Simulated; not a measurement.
## The energy per atom of La2Ti2O7 (P2_1)

Aim: the relaxed structure and energy per atom of La2Ti2O7 (P2_1), a reference for formation energies.

Main program and level: unnamed code; plane-wave PAW DFT, r2SCAN; relaxation of a reference phase for chemical potentials; PAW set soft_1.

**1. The starting structure**

The cell holds 44 atoms: 8 La, 8 Ti and 28 O. Cell: a = 7.777 Å, b = 5.544 Å, c = 13.064 Å, α = 90.0°, β = 98.6°, γ = 90.0°.

**2. Reference phase**

Cell and atoms are relaxed together, until forces and stress fall under their thresholds.

r2scan/input.yaml reads:

```yaml
crystal:
  lattice:
    - [7.7766723, 0.0, 0.0]
    - [0.0, 5.5444604, 0.0]
    - [-1.9471733, 0.0, 12.9184065]
  atoms:
    - { symbol: La, position: [0.14740792, 0.65362909, 0.58077204] }
    - { symbol: La, position: [0.85259208, 0.15362909, 0.41922796] }
    - { symbol: La, position: [0.64963141, 0.69865932, 0.61012249] }
    - { symbol: La, position: [0.77294331, 0.73986071, 0.09813082] }
    - { symbol: La, position: [0.27881075, 0.74545903, 0.11481088] }
    - { symbol: La, position: [0.35036859, 0.19865932, 0.38987751] }
    - { symbol: La, position: [0.72118925, 0.24545903, 0.88518912] }
    - { symbol: La, position: [0.22705669, 0.23986071, 0.90186918] }
    - { symbol: Ti, position: [0.41788704, 0.20327681, 0.67457243] }
    - { symbol: Ti, position: [0.03063674, 0.23441748, 0.11806833] }
    - { symbol: Ti, position: [0.47360119, 0.73553225, 0.87969634] }
    - { symbol: Ti, position: [0.92339021, 0.20742779, 0.67828193] }
    - { symbol: Ti, position: [0.96936326, 0.73441748, 0.88193167] }
    - { symbol: Ti, position: [0.52639881, 0.23553225, 0.12030366] }
    - { symbol: Ti, position: [0.58211296, 0.70327681, 0.32542757] }
    - { symbol: Ti, position: [0.07660979, 0.70742779, 0.32171807] }
    - { symbol: O, position: [0.87743462, 0.4272433, 0.56970175] }
    - { symbol: O, position: [0.12256538, 0.9272433, 0.43029825] }
    - { symbol: O, position: [0.17461837, 0.28493259, 0.69549693] }
    - { symbol: O, position: [0.9718638, 0.04391225, 0.81417889] }
    - { symbol: O, position: [0.59570985, 0.9159644, 0.43945713] }
    - { symbol: O, position: [0.72709463, 0.80998926, 0.9074537] }
    - { symbol: O, position: [0.89683121, 0.53203637, 0.77417875] }
    - { symbol: O, position: [0.91430511, 0.94483653, 0.59189599] }
    - { symbol: O, position: [0.52499799, 0.47553298, 0.98087891] }
    - { symbol: O, position: [0.47500201, 0.97553298, 0.01912109] }
    - { symbol: O, position: [0.3830563, 0.92832219, 0.60353045] }
    - { symbol: O, position: [0.0281362, 0.54391225, 0.18582111] }
    - { symbol: O, position: [0.32679663, 0.66793582, 0.30780368] }
    - { symbol: O, position: [0.96631378, 0.47583247, 0.98314843] }
    - { symbol: O, position: [0.43780118, 0.04923798, 0.8157996] }
    - { symbol: O, position: [0.27290537, 0.30998926, 0.0925463] }
    - { symbol: O, position: [0.10316879, 0.03203637, 0.22582125] }
    - { symbol: O, position: [0.6169437, 0.42832219, 0.39646955] }
    - { symbol: O, position: [0.77610492, 0.19666348, 0.10715496] }
    - { symbol: O, position: [0.5090374, 0.0381959, 0.2294855] }
    - { symbol: O, position: [0.03368622, 0.97583247, 0.01685157] }
    - { symbol: O, position: [0.67320337, 0.16793582, 0.69219632] }
    - { symbol: O, position: [0.56219882, 0.54923798, 0.1842004] }
    - { symbol: O, position: [0.08569489, 0.44483653, 0.40810401] }
    - { symbol: O, position: [0.40429015, 0.4159644, 0.56054287] }
    - { symbol: O, position: [0.22389508, 0.69666348, 0.89284504] }
    - { symbol: O, position: [0.82538163, 0.78493259, 0.30450307] }
    - { symbol: O, position: [0.4909626, 0.5381959, 0.7705145] }
basis:
  ecutwfc: 500
  xc_grid: 2
hamiltonian:
  xc: r2scan
  pseudopotentials: { kind: paw, paw: { folder: soft_1 } }
kpoints:
  mp_grid: { grid: [4, 5, 2] }
scf:
  occupations: { method: fermi_dirac, width: 0.01 }
  max_iter: 150
output:
  forces: true
  stress: true
relax:
  f_tol: 0.01
  max_steps: 60
  cell: {}
checkpoint:
  write: "../r2scan.run"
  compress: false
  write_wavefunctions: false
  write_every: 100000
```

Launch:

```bash
$ dft run input.yaml --threads 4 --pin off --max-ram 6594MiB --backend cpu --events-out ev --progress --plain --runs-dir out
```

Numbers of over 12 decimals in the logs are rounded to 6 here.

Log:

```text
[... repeated set-up lines and file paths are left out, and long positions are rounded to six places ...]
Engine: dft, aarch64-unknown-linux-gnu
Pseudopotentials: kind: paw
Pseudopotential: La, paw, valence charge 11, recommended cutoff 500 eV (meta_gga), soft_1/La.paw
Pseudopotential: Ti, paw, valence charge 12, recommended cutoff 500 eV (meta_gga), soft_1/Ti.paw
Pseudopotential: O, paw, valence charge 6, recommended cutoff 500 eV (meta_gga), soft_1/O.paw
Functional definition: r2SCAN
  parameter k0 = 0.174
  parameter k1 = 0.065
  parameter a1 = 4.9479
  exchange = r2scan_x(k0 = k0, k1 = k1, a1 = a1)
  correlation = r2scan_c
Crystal: 44 atoms, lattice volume = 557.009 Å³
Basis set: ecut = 500 eV, 14143 PW (Γ), exchange–correlation on 120×90×192 points (8 copies of the dense FFT grid, shifted against one another)
Bands: 220, of which v1, the nominal top of the filled ones, is band 176 counted from 1 (175 counted from 0)
Symmetry: 2 space group operations
Space group: P21 (ITA 4), of the structure as read, at distance tolerance 8.2e-5 Å
k-points: 18 of 40 (time reversal used)
Non-local potential: La, projectors of the file, l = 0: 3, l = 1: 2, l = 2: 2, l = 3: 3
Non-local potential: Ti, projectors of the file, l = 0: 3, l = 1: 2, l = 2: 3, l = 3: 1
Non-local potential: O, projectors of the file, l = 0: 2, l = 1: 2, l = 2: 1
PAW form: soft (Blöchl's): semilocal exchange-correlation on the pseudo side does not see the compensation charge
PAW frozen core: La, regenerated for the run's functional (the file was generated under x = pbe(κ = 0.804, μ = 0.219515), c = pbe(β = 0.066725))
PAW frozen core: Ti, regenerated for the run's functional (the file was generated under x = pbe(κ = 0.804, μ = 0.219515), c = pbe(β = 0.066725))
PAW frozen core: O, regenerated for the run's functional (the file was generated under x = pbe(κ = 0.804, μ = 0.219515), c = pbe(β = 0.066725))
PAW one-centre angular grid: La, 974 points (default); XC on 160 Gauss nodes
PAW one-centre angular grid: Ti, 590 points (default); XC on 160 Gauss nodes
PAW one-centre angular grid: O, 302 points (default); XC on 160 Gauss nodes
Initial density: superposition of atomic densities (chi_scale 0.1, normalization cell, long waves kept (reshape's long-wave potential 0.08 eV rms))
Initial wavefunctions: pseudopotential atomic-orbital guess
Functional: x = r2scan, c = r2scan; τ floored in thin density (d = 2e-4 eV/Å³)
SCF iter   1: F=—  HF=-86160.133192 eV  |F-HF|=—  |Δ(HF+E_count)|=         —  Δρ=5.61e-2  dr2=2.29e1  dr2_τ=3.05e0  ethr=3.10e-3  ⟨swp⟩=4.0  Hψ=13289  notcnv=0
preconditioner: auto → Resta (q_TF=auto, 2.527 Å⁻¹)  ε∞=5.7  [insulator: Δε(μ)=3.719 eV  Ē_g=12.032 eV  σ=0.010 eV  W_gap=1.00  n_scr=152 (ndim 8)  ℏωp=25.9 eV  f_vac=0.000  D(μ)=0.00/eV (n_scr^D=0)  ε∞_Penn≈5.7]
SCF iter   2: F=—  HF=-86160.852654 eV  |F-HF|=—  |Δ(HF+E_count)|=   7.19e-1  Δρ=3.14e-2  dr2=5.11e0  dr2_τ=4.88e-1  ethr=3.10e-3  ⟨swp⟩=4.0  Hψ=7257  notcnv=0  defer=692
SCF iter   3: F=—  HF=-86161.689933 eV  |F-HF|=—  |Δ(HF+E_count)|=   8.37e-1  Δρ=1.60e-2  dr2=1.96e0  dr2_τ=9.88e-2  ethr=1.45e-3  ⟨swp⟩=3.5  Hψ=4926  notcnv=0  defer=404
automatic band count: iteration 3 solves 204 bands in place of 220: the levels show a gap, and the empty bands left out lie too high to hold charge; the band table lists the bands solved (type scf.n_extra_bands for more)
SCF iter   4: F=—  HF=-86161.693552 eV  |F-HF|=—  |Δ(HF+E_count)|=   3.62e-3  Δρ=6.67e-3  dr2=2.66e-1  dr2_τ=2.66e-2  ethr=5.56e-4  ⟨swp⟩=3.6  Hψ=6843  notcnv=0  defer=410
SCF iter   5: F=—  HF=-86161.682615 eV  |F-HF|=—  |Δ(HF+E_count)|=   1.09e-2  Δρ=2.28e-3  dr2=3.45e-2  dr2_τ=2.57e-3  ethr=7.56e-5  ⟨swp⟩=4.2  Hψ=5532  notcnv=0  defer=410
SCF iter   6: F=—  HF=-86161.688602 eV  |F-HF|=—  |Δ(HF+E_count)|=   5.99e-3  Δρ=1.13e-3  dr2=7.61e-3  dr2_τ=7.41e-4  ethr=9.79e-6  ⟨swp⟩=5.3  Hψ=6043  notcnv=0  defer=410
SCF iter   7: F=—  HF=-86161.689254 eV  |F-HF|=—  |Δ(HF+E_count)|=   6.52e-4  Δρ=5.03e-4  dr2=1.51e-3  dr2_τ=1.29e-4  ethr=2.16e-6  ⟨swp⟩=5.1  Hψ=5738  notcnv=0  defer=410
SCF iter   8: F=—  HF=-86161.689233 eV  |F-HF|=—  |Δ(HF+E_count)|=   2.07e-5  Δρ=2.14e-4  dr2=2.78e-4  dr2_τ=2.44e-5  ethr=4.29e-7  ⟨swp⟩=4.2  Hψ=5530  notcnv=0  defer=410
SCF iter   9: F=—  HF=-86161.689243 eV  |F-HF|=—  |Δ(HF+E_count)|=   9.56e-6  Δρ=6.07e-5  dr2=2.63e-5  dr2_τ=1.58e-6  ethr=7.89e-8  ⟨swp⟩=2.0  Hψ=5475  notcnv=0  defer=410
SCF iter  10: F=—  HF=-86161.689283 eV  |F-HF|=—  |Δ(HF+E_count)|=   4.07e-5  Δρ=4.19e-5  dr2=9.95e-6  dr2_τ=9.21e-7  ethr=7.47e-9  ⟨swp⟩=2.0  Hψ=6144  notcnv=0  defer=410
SCF iter  11: F=—  HF=-86161.689283 eV  |F-HF|=—  |Δ(HF+E_count)|=   4.48e-7  Δρ=1.39e-5  dr2=1.31e-6  dr2_τ=9.23e-8  ethr=2.83e-9  ⟨swp⟩=2.0  Hψ=5488  notcnv=0  defer=410
SCF iter  12: F=—  HF=-86161.689283 eV  |F-HF|=—  |Δ(HF+E_count)|=   1.25e-7  Δρ=7.42e-6  dr2=3.43e-7  dr2_τ=2.79e-8  ethr=3.73e-10  ⟨swp⟩=2.0  Hψ=5265  notcnv=0  defer=410
SCF iter  13: F=-86161.689283 eV  HF=-86161.689283 eV  |F-HF|=6.95e-8  |Δ(HF+E_count)|=  2.91e-10  Δρ=4.33e-6  dr2=9.73e-8  dr2_τ=1.14e-8  ethr=2.84e-11  ⟨swp⟩=4.0  Hψ=12672  notcnv=0
SCF 1 converged in 13 iterations: F = -86161.689283 eV  dr2 = 9.73e-8
  greatest PAW one-centre occupation: 1.000 electrons in one spin orbital (limit 2), on the Ti atom at site 11 (counted from 0), in its partial waves of l = 1
relax step   1: F+E_penalty+E_count = -86161.68928286 eV  Δ(F+E_penalty+E_count) = +0.000e0 eV  max|allowed force component| = 2.726e-1 eV/Å  Δτ_max = 0.0000 Å  P = +0.613 GPa  Ω = 557.009 Å³  (13 SCF iters, dr2 threshold 1.00e-7 eV, accepted)
[... the SCF cycles and remarks between the steps are left out from here to the last step ...]
relax step   2: F+E_penalty+E_count = -86161.68758629 eV  Δ(F+E_penalty+E_count) = +1.697e-3 eV  max|allowed force component| = 2.281e-1 eV/Å  Δτ_max = 0.0250 Å  P = -0.961 GPa  Ω = 563.136 Å³  energy of the carried Pulay correction = -3.943e-3 eV  (7 SCF iters, dr2 threshold 4.40e-6 eV, accepted)
relax step   3: F+E_penalty+E_count = -86161.71162055 eV  Δ(F+E_penalty+E_count) = -2.403e-2 eV  max|allowed force component| = 9.591e-2 eV/Å  Δτ_max = 0.0162 Å  P = -0.196 GPa  Ω = 560.095 Å³  energy of the carried Pulay correction = -1.994e-3 eV  (6 SCF iters, dr2 threshold 3.54e-6 eV, accepted)
relax step   4: F+E_penalty+E_count = -86161.71137520 eV  Δ(F+E_penalty+E_count) = +2.454e-4 eV  max|allowed force component| = 1.369e-1 eV/Å  Δτ_max = 0.0260 Å  P = -0.546 GPa  Ω = 561.574 Å³  energy of the carried Pulay correction = -2.944e-3 eV  (7 SCF iters, dr2 threshold 5.75e-7 eV, accepted)
[...]
SCF iter   5: F=-86161.721862 eV  HF=-86161.721862 eV  |F-HF|=1.89e-10  |Δ(HF+E_count)|=  2.91e-10  Δρ=2.15e-7  dr2=8.48e-11  dr2_τ=5.11e-11  ethr=1.00e-12  ⟨swp⟩=4.0  Hψ=13179  notcnv=0
SCF 8 converged in 5 iterations: F = -86161.721862 eV  dr2 = 8.48e-11
relax step   8: F+E_penalty+E_count = -86161.72186210 eV  Δ(F+E_penalty+E_count) = -2.183e-3 eV  max|allowed force component| = 9.925e-3 eV/Å  Δτ_max = 0.0000 Å  P = -0.012 GPa  Ω = 560.205 Å³  stress off target by 3.23e-2 GPa  SCF on the basis re-selected at this cell (its energy is not comparable with the rows above)  (5 SCF iters)
basis re-selected at this cell: Δ(F+E_penalty+E_count) = -2.183e-3 eV, ΔP = -0.002 GPa vs the last step (what re-selecting the basis moved, of the pressure what is left beyond the Pulay correction that the steps carried, after the strain that the cell walked [...]
SCF converged after 5 iterations
Free energy (F): -86161.721862 eV
Harris-Foulkes:  -86161.721862 eV  (|F-HF|=1.89e-10)
Internal energy: -86161.721862 eV  (E = F + TS)
E sigma→0 (E₀):  -86161.721862 eV
Fermi energy:    10.986474 eV
--- Per-component energies (eV) ---
  E_band       = -1700.019005
  E_kinetic    = 8495.189579
  E_local      = -20491.137355  (includes V_loc(G=0)·N_el)
  E_nonlocal   = 2582.901800
  E_hartree    = 8038.676375
  E_xc         = -4000.278486
  E_vxc        = -5457.362707  (∫ρ·V_xc dr)
  E_paw        = -56504.838859  (= ΣΔE_a)
  E_vpaw       = -3239.024802  (= ΣTr[D̂ρ^β])
  E_aug_tail   = 0.007395  (compensation charges beyond the density's cutoff)
  E_vtau       = 332.053671  (kinetic-family band-sum trace: ∫τ·v_τ [+ j·A + Jᵃ·Aᵃ] dr)
  E_ewald      = -24279.866094
  E_core_change = -2.376219  (= ΣΔE_core)
  E_smearing   = -0.000000  (= −TS)
  E_closure    = 0.000000  (closes the sum)
  Σ components = -86161.721862   (vs F -86161.721862, Δ=0.00e0)
--- Forces (eV/Å), atoms counted from 1 ---
  atom   1  La     0.00566582     0.00989566    -0.00520705
  atom   2  La    -0.00566582     0.00989566     0.00520705
  atom   3  La    -0.00010939    -0.00045015    -0.00321615
  atom   4  La     0.00110116     0.00094147    -0.00254085
  atom   5  La    -0.00014446     0.00130029     0.00405163
  atom   6  La     0.00010939    -0.00045015     0.00321615
  atom   7  La     0.00014446     0.00130029    -0.00405163
  atom   8  La    -0.00110116     0.00094147     0.00254085
  atom   9  Ti     0.00955921    -0.00635765     0.00421954
  atom  10  Ti     0.00298396    -0.00385048     0.00534263
  atom  11  Ti     0.00354956    -0.00661733    -0.00554053
  atom  12  Ti    -0.00867531    -0.00190793     0.00942387
  atom  13  Ti    -0.00298396    -0.00385048    -0.00534263
  atom  14  Ti    -0.00354956    -0.00661733     0.00554053
  atom  15  Ti    -0.00955921    -0.00635765    -0.00421954
  atom  16  Ti     0.00867531    -0.00190793    -0.00942387
  atom  17  O     -0.00375307    -0.00121686    -0.00611705
  atom  18  O      0.00375307    -0.00121686     0.00611705
  atom  19  O      0.00200389     0.00367617     0.00391873
  atom  20  O     -0.00022973    -0.00068196     0.00355864
  atom  21  O      0.00347375    -0.00145748     0.00672462
  atom  22  O      0.00090172     0.00221601     0.00436999
  atom  23  O      0.00422808     0.00127226    -0.00067510
  atom  24  O     -0.00235350    -0.00520937    -0.00105753
  atom  25  O     -0.00549978     0.00032293     0.00113767
  atom  26  O      0.00549978     0.00032293    -0.00113767
  atom  27  O     -0.00461578    -0.00088648    -0.00089328
  atom  28  O      0.00022973    -0.00068196    -0.00355864
  atom  29  O     -0.00128461     0.00202695     0.00271905
  atom  30  O      0.00424908     0.00280200    -0.00008456
  atom  31  O      0.00006557     0.00163931     0.00386983
  atom  32  O     -0.00090172     0.00221601    -0.00436999
  atom  33  O     -0.00422808     0.00127226     0.00067510
  atom  34  O      0.00461578    -0.00088648     0.00089328
  atom  35  O     -0.00096434     0.00013859    -0.00472851
  atom  36  O      0.00327016     0.00176479    -0.00014941
  atom  37  O     -0.00424908     0.00280200     0.00008456
  atom  38  O      0.00128461     0.00202695    -0.00271905
  atom  39  O     -0.00006557     0.00163931    -0.00386983
  atom  40  O      0.00235350    -0.00520937     0.00105753
  atom  41  O     -0.00347375    -0.00145748    -0.00672462
  atom  42  O      0.00096434     0.00013859     0.00472851
  atom  43  O     -0.00200389     0.00367617    -0.00391873
  atom  44  O     -0.00327016     0.00176479     0.00014941
  max |Σ_I F_I| component: 1.28e-3 eV/Å
--- Stress (GPa, compression-positive) ---
       -0.018932       0.000000      -0.000402
        0.000000       0.014099      -0.000000
       -0.000403      -0.000000      -0.032307
  P = ⅓ Tr σ = -0.0124 GPa (-0.124 kbar)
--- Relaxed structure (7 steps of the walk, 6 accepted, 1 SCFs on fresh bases) ---
  F+E_penalty+E_count = -86161.72186210 eV   max|allowed force component| = 9.925e-3 eV/Å   (the final SCF, on the basis selected at the relaxed cell)
  cell:  # Å, volume = 560.2048 Å³
    - [7.784236, -2.0583799992041964e-19, -0.000927012]
    - [-1.4675436939447328e-19, 5.562326, 1.8877511744416144e-18]
    - [-1.950607, 4.449935873296603e-18, 12.938447]
  atoms:
    - { symbol: La, position: [0.147549, 0.650059, 0.581759] }
    - { symbol: La, position: [0.852451, 0.150059, 0.418241] }
    - { symbol: La, position: [0.649687, 0.694483, 0.611184] }
    - { symbol: La, position: [0.773280, 0.740178, 0.097340] }
    - { symbol: La, position: [0.279158, 0.746009, 0.114800] }
    - { symbol: La, position: [0.350313, 0.194483, 0.388816] }
    - { symbol: La, position: [0.720842, 0.246009, 0.885200] }
    - { symbol: La, position: [0.226720, 0.240178, 0.902660] }
    - { symbol: Ti, position: [0.417244, 0.199431, 0.674037] }
    - { symbol: Ti, position: [0.031813, 0.234282, 0.119252] }
    - { symbol: Ti, position: [0.472535, 0.735634, 0.879060] }
    - { symbol: Ti, position: [0.923080, 0.203859, 0.677508] }
    - { symbol: Ti, position: [0.968187, 0.734282, 0.880748] }
    - { symbol: Ti, position: [0.527465, 0.235634, 0.120940] }
    - { symbol: Ti, position: [0.582756, 0.699431, 0.325963] }
    - { symbol: Ti, position: [0.076920, 0.703859, 0.322492] }
    - { symbol: O, position: [0.878076, 0.423964, 0.569886] }
    - { symbol: O, position: [0.121924, 0.923964, 0.430114] }
    - { symbol: O, position: [0.173932, 0.282369, 0.695180] }
    - { symbol: O, position: [0.970431, 0.045449, 0.814008] }
    - { symbol: O, position: [0.596341, 0.913711, 0.438793] }
    - { symbol: O, position: [0.726687, 0.810859, 0.906813] }
    - { symbol: O, position: [0.896303, 0.535553, 0.773639] }
    - { symbol: O, position: [0.913895, 0.943331, 0.592346] }
    - { symbol: O, position: [0.524106, 0.479716, 0.980412] }
    - { symbol: O, position: [0.475894, 0.979716, 0.019588] }
    - { symbol: O, position: [0.383294, 0.928103, 0.603041] }
    - { symbol: O, position: [0.029569, 0.545449, 0.185992] }
    - { symbol: O, position: [0.327434, 0.670073, 0.308221] }
    - { symbol: O, position: [0.966511, 0.480372, 0.982364] }
    - { symbol: O, position: [0.437877, 0.049839, 0.815450] }
    - { symbol: O, position: [0.273313, 0.310859, 0.093187] }
    - { symbol: O, position: [0.103697, 0.035553, 0.226361] }
    - { symbol: O, position: [0.616706, 0.428103, 0.396959] }
    - { symbol: O, position: [0.776752, 0.200149, 0.107582] }
    - { symbol: O, position: [0.509942, 0.041474, 0.229422] }
    - { symbol: O, position: [0.033489, 0.980372, 0.017636] }
    - { symbol: O, position: [0.672566, 0.170073, 0.691779] }
    - { symbol: O, position: [0.562123, 0.549839, 0.184550] }
    - { symbol: O, position: [0.086105, 0.443331, 0.407654] }
    - { symbol: O, position: [0.403659, 0.413711, 0.561207] }
    - { symbol: O, position: [0.223248, 0.700149, 0.892418] }
    - { symbol: O, position: [0.826068, 0.782369, 0.304820] }
    - { symbol: O, position: [0.490058, 0.541474, 0.770578] }
```

Wall time 20 min (4 threads of Arm Neoverse V1, shared host); peak memory 4.3 GiB; 79 min of CPU time.

Step by step:

```csv
step,energy less that of the first step (eV),largest force component (eV/Å),pressure (GPa),volume (Å³)
1,0.0000,0.2726,0.61,557.01
2,0.0017,0.2281,-0.96,563.14
3,-0.0223,0.0959,-0.20,560.09
4,-0.0221,0.1369,-0.55,561.57
5,-0.0292,0.0536,0.12,559.94
6,-0.0277,0.1250,-0.04,560.12
7,-0.0304,0.0099,-0.01,560.20
8*,-0.0326,0.0099,-0.01,560.20
```

Relaxation steps marked * repeat the geometry before them on a plane-wave basis chosen anew for their cell, so energy and pressure can jump there. Relaxation step 6 was tried and not accepted.

Forces are held to the 2 operations that the run works with; a distortion that breaks them can't arise in this run.

```csv
cell as run,before,after,change
a (Å),7.777,7.784,+0.1 %
b (Å),5.544,5.562,+0.3 %
c (Å),13.064,13.085,+0.2 %
volume (Å³/atom),12.66,12.73,+0.6 %
```

The atoms that moved most (Å, as changes of fractional coordinates times the final cell):

| atom | dx | dy | dz | length |
| --- | --- | --- | --- | --- |
| O30 | 0.003 | 0.025 | -0.010 | 0.027 |
| O37 | -0.003 | 0.025 | 0.010 | 0.027 |
| La6 | 0.002 | -0.023 | -0.014 | 0.027 |
| La3 | -0.002 | -0.023 | 0.014 | 0.027 |
| O25 | -0.006 | 0.023 | -0.006 | 0.025 |
| O26 | 0.006 | 0.023 | 0.006 | 0.025 |
| La2 | 0.001 | -0.020 | -0.013 | 0.024 |
| La1 | -0.001 | -0.020 | 0.013 | 0.024 |

This step gave:

* energy per atom on the program's zero: -1958.2210 eV

The relaxation ends with a largest force component of 0.0099 eV/Å and a pressure of -0.01 GPa.

**3. Summary of results**

| Quantity | Value |
| --- | --- |
| formation energy from La (dhcp), Ti (hcp) and O (O2 molecule) | -3.637 eV/atom |
| volume per atom, start and end | 12.66 and 12.73 Å³ |
| cell vectors at the end, lengths | 7.784, 5.562, 13.085 Å |

The cell grew by 0.6 % in volume. From the first step to the last the energy fell by 0.033 eV, across changes of basis, and the largest move was 0.027 Å (O30 and 3 other atoms alike). The energy per atom is on the program's own zero and has a meaning only in differences between runs alike.

[Logs are printed without paths, hosts, clocks, repeated set-up lines and the standing remarks that a program may print on its own settings, such as how far it seeks lower states.]

[Elemental Th, Pa, Ac and Ra were run at their measured lattice, without relaxation.]

[Hosts, paths, dates, database ids (printed as entryN), source tags and the programs' standing remarks are cut or masked in the printed files.]
